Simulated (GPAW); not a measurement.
# Near-edge structure at the Al K edge of AlHO2 (delta-AlOOH, Pmn2_1), part 2 of 2

How does the Al K edge of AlHO2 (delta-AlOOH, Pmn2_1) move when the bonds are compressed or stretched?

GPAW 26.7.0; X-ray absorption from dipole matrix elements to empty bands, plane-wave PAW LDA.

So far. Step 8 (Spectrum with FCH, Al atom 1): This run also has another mesh (6×6×6 against 5×5×5), so the 5 % r.m.s. difference can't be laid on the changed setting alone. The highest intensity below 16 eV goes from 4.5 eV (3.37) to 4.4 eV (3.27).

### Step 10. Spectrum with FCH, Al atom 1

Changed against the first core-hole run: volume scale from 1 to 1.09.

Contents of xas.py:

```python
import numpy as np
from ase import Atoms
from ase.parallel import parprint, paropen
from gpaw import GPAW, PW, FermiDirac, Mixer, MixerDif, setup_paths
from gpaw.test import gen
setup_paths.insert(0, '.')
gen('Al', name='fch1s', xcname='LDA', corehole=(1, 0, 1), write_xml=True)
from gpaw.mpi import world
world.barrier()

atoms = Atoms('Al4O8H4',
    cell=[[-2.91456234, 4.34727273, 0],
     [-2.91456234, -4.34727273, 0],
     [2.91456234, 0, 4.849803]],
    scaled_positions=[[0.13745, 0.86255, 0.5],
     [0.63745, 0.36255, 0.5],
     [0.36255, 0.63745, 0],
     [0.86255, 0.13745, 0],
     [0.6761, 0.6769, 0.853],
     [0.1761, 0.1769, 0.853],
     [0.1769, 0.1761, 0.353],
     [0.6769, 0.6761, 0.353],
     [0.07735, 0.57865, 0.156],
     [0.57735, 0.07865, 0.156],
     [0.57865, 0.07735, 0.656],
     [0.07865, 0.57735, 0.656],
     [0.3416, 0.1418, 0.9834],
     [0.8416, 0.6418, 0.9834],
     [0.6418, 0.8416, 0.4834],
     [0.1418, 0.3416, 0.4834]],
    pbc=True)
atoms.calc = calc = GPAW(legacy_gpaw=True, mode=PW(500), xc='LDA', setups={0: 'fch1s'},
    kpts={'size': (4, 4, 4), 'gamma': True}, occupations=FermiDirac(0.02),
    charge=0, mixer=Mixer(0.1, 5, 50), maxiter=150,
    convergence={'density': 0.0001}, txt='scf.txt')
energy = atoms.get_potential_energy() + calc.get_reference_energy()
ef = calc.get_fermi_level()
out = dict(energy=energy, fermi=ef, forces=atoms.get_forces().tolist())
parprint(f'all-electron energy {energy:.4f} eV, Fermi level {ef:.4f} eV')
ev = np.array([[calc.get_eigenvalues(k, s) for k in range(len(calc.get_ibz_k_points()))] for s in range(calc.get_number_of_spins())])
out['homo'], out['lumo'], out['counts'] = ev[ev < ef].max(), ev[ev > ef].min(), sorted(set((ev < ef).sum((0, 2)).tolist()))
out['filled'] = (ev[:, 0] < ef).sum(1).tolist()

from ase.units import Ha
from gpaw.xas import dipole_matrix_elements
nb = int(calc.get_number_of_electrons() / 2) + 76
top, nb = nb, nb + 8 + nb // 12
nscf = calc.fixed_density(kpts={'size': (5, 5, 5), 'gamma': True}, nbands=nb,
    convergence={'bands': top, 'eigenstates': 1e-5}, maxiter=60, txt='nscf.txt')
cell = atoms.cell.array
ops = [cell.T @ U.T @ np.linalg.inv(cell.T) for U in nscf.wfs.kd.symmetry.op_scc]
filled = [32]  # bands filled in the ground state, by spin
E = np.arange(-6, 34, 0.1)
fwhm = np.interp(E, [4, 25], [0.9, 3.5])
Y, X, zero, highest = 0, 0, 1e9, 1e9
for spin in range(nscf.get_number_of_spins()):
    wfs = nscf.wfs
    A = dipole_matrix_elements(wfs.setups[0])
    eps = np.zeros((wfs.kd.nibzkpts, nb))
    d = np.zeros((3, A.shape[1], wfs.kd.nibzkpts, nb), complex)
    for kpt in wfs.kpt_u:
        if kpt.s == spin and 0 in kpt.P_ani:
            eps[kpt.k] = kpt.eps_n * Ha
            d[:, :, kpt.k] = (kpt.weight * wfs.nspins / 2) ** 0.5 * np.inner(A, kpt.P_ani[0])
    world.sum(eps)
    world.sum(d)
    T = np.einsum('amkn,bmkn->abkn', d, d.conj()).real
    T = sum(np.einsum('ai,ijkn,bj->abkn', R, T, R) for R in ops) / len(ops)
    empty = np.ones_like(eps, bool) & (np.arange(nb) >= filled[spin])
    zero, highest = min(zero, eps[empty].min()), min(highest, eps[:, top - 1].min())
    lines = [(eps, T, empty)] if spin == 0 else lines + [(eps, T, empty)]
for eps, T, empty in lines:
    f = np.einsum('aakn->akn', T).reshape(3, -1)
    x = eps.ravel() - zero
    w = np.interp(x, E, fwhm) / 2.35482
    g = np.exp(-0.5 * ((E[:, None] - x) / w) ** 2) / (w * (2 * np.pi) ** 0.5)
    Y = Y + (f * empty.ravel()) @ g.T
    X = X + (f * ~empty.ravel()) @ g.T
out.update(E=E.round(2).tolist(), xas=Y.tolist(), xes=X.tolist(), zero=zero, valid=highest - zero, nk=len(eps), nb=nb)
for i in range(0, len(E), 10):
    parprint(f'{E[i]:7.2f}', *(f'{v:10.3e}' for v in Y[:, i]))
import json
with paropen('out.json', 'w') as f:
    json.dump(out, f)
```

Launch:

```console
$ OMP_NUM_THREADS=1 mpirun -n 2 gpaw python xas.py
```

Wall time 6.6 min (2 MPI ranks of Arm Neoverse V1, shared host); peak memory 0.62 GiB.

```
E (eV)  first run  this run
  -2.0       0.00      0.00
  -1.0       0.00      0.00
   0.0       0.01      0.01
   1.0       0.10      0.08
   2.0       0.17      0.13
   3.0       0.96      0.53
   4.0       3.08      2.90
   5.0       2.89      3.52
   6.0       1.58      1.80
   7.0       2.13      2.14
   8.0       2.18      2.27
   9.0       1.44      1.35
  10.0       0.83      0.78
  11.0       0.59      0.57
  12.0       0.39      0.39
  13.0       0.37      0.35
  14.0       0.44      0.40
  15.0       0.48      0.44
  16.0       0.52      0.51
  17.0       0.51      0.51
  18.0       0.48      0.49
  19.0       0.49      0.50
  20.0       0.51      0.52
  21.0       0.54      0.53
  22.0       0.54      0.53
  23.0       0.52      0.52
  24.0       0.51      0.52
  25.0       0.53      0.55
  26.0       0.57      0.58
  27.0       0.58      0.55
  28.0       0.54      0.48
```

Against the first run the r.m.s. difference is 14 %. A shift of +0.2 eV leaves 9 %. The highest intensity below 16 eV goes from 4.5 eV (3.37) to 4.7 eV (3.64).

The photon energy of the zero moves by -0.56 eV.

### Step 11. The volumes side by side

```
volume  nearest distance (Å)  shift of the zero (eV)  maximum 1 (eV above own zero)  maximum 2 (eV above own zero)
  0.91                 1.803                   +0.70                            4.1                            7.8
  0.97                 1.841                   +0.22                            4.4                            7.6
     1                 1.860                   +0.00                            4.5                            7.5
  1.09                 1.914                   -0.56                            4.7                            7.6
```

The curves, each shifted by its zero's change so that they share one photon-energy axis, counted from the zero at V × 1:

```
E (eV)  V × 0.91  V × 0.97  V × 1  V × 1.09
  -2.0      0.00      0.00   0.00      0.00
  -1.0      0.00      0.00   0.00      0.00
   0.0      0.00      0.00   0.01      0.03
   1.0      0.03      0.07   0.10      0.17
   2.0      0.22      0.22   0.17      0.11
   3.0      0.39      0.67   0.96      1.91
   4.0      2.30      2.89   3.08      3.59
   5.0      2.97      2.96   2.89      2.51
   6.0      1.78      1.61   1.58      1.76
   7.0      1.73      1.98   2.13      2.44
   8.0      2.05      2.21   2.18      1.76
   9.0      2.02      1.65   1.44      0.96
  10.0      1.27      0.93   0.83      0.65
  11.0      0.77      0.64   0.59      0.46
  12.0      0.51      0.42   0.39      0.34
  13.0      0.35      0.36   0.37      0.38
  14.0      0.42      0.44   0.44      0.42
  15.0      0.51      0.49   0.48      0.48
  16.0      0.54      0.52   0.52      0.52
  17.0      0.54      0.52   0.51      0.50
  18.0      0.50      0.49   0.48      0.49
  19.0      0.47      0.48   0.49      0.51
  20.0      0.47      0.50   0.51      0.53
  21.0      0.52      0.54   0.54      0.53
  22.0      0.55      0.54   0.54      0.53
  23.0      0.55      0.53   0.52      0.52
  24.0      0.52      0.51   0.51      0.54
  25.0      0.50      0.52   0.53      0.57
  26.0      0.52      0.56   0.57      0.57
```

### Step 12. What came out

```yaml
absorber_and_edge: Al K, atom 1 of the ground-state input (counted from 1)
surroundings: 2 O at 1.86 Å, 1 O at 1.88 Å, 2 O at 1.96 Å and 1 O at 2.03 Å (distorted octahedral, site symmetry m)
highest_intensity_below_16_ev: 4.5 eV above the zero, height 3.37
photon_energy_of_the_zero_with_the_added_terms: 1553.2 eV (raw 1567.0 eV; LDA puts this hole about 7 eV below PBE, itself good to a few eV)
```

In words: From V × 0.91 to V × 1.09 the nearest distance grows by 0.112 Å and the zero moves by -1.26 eV. Above their own zero, the maxima move from 4.1 to 4.7 eV and from 7.8 to 7.6 eV. The meshes differ between volumes, which adds to the changes. The Al K edge of atom 1, with 2 O at 1.86 Å, 1 O at 1.88 Å, 2 O at 1.96 Å and 1 O at 2.03 Å (distorted octahedral, site symmetry m), has its highest intensity of the first 16 eV at 4.5 eV above the zero, near 1558 eV in photon energy (LDA puts this hole about 7 eV below PBE, itself good to a few eV), 3.4 times the mean level of the first 20 eV (Gaussian full width 0.9 eV up to 4 eV, rising linearly to 3.5 eV at 25 eV). At the Al K edge of atom 1 polarisation matters most near 3.5 eV, where the curves differ by 1.8 on this scale. The holes are only 5.1 Å apart, so the shape is probably not converged with cell size; no larger cell was run here. The mesh is coarse (0.30 Å⁻¹ between points), so small maxima may be mesh ripples. The structure is a published determination, not relaxed.

[Logs are printed without paths, hosts, clocks, repeated set-up lines and the standing remarks that a program may print on its own settings, such as how far it seeks lower states.]

[Hosts, paths, dates, database ids (printed as entryN), source tags and the programs' standing remarks are cut or masked in the printed files.]

[Lists of maxima count a maximum above −3 eV only where it reaches 4 % of the highest in the window and stands out from its surroundings by 2 % of it (1.5 % where it reaches 55 %); shoulders and weaker maxima are passed over, and of the rest the first, up to two pre-edge ones and the few strongest are named.]
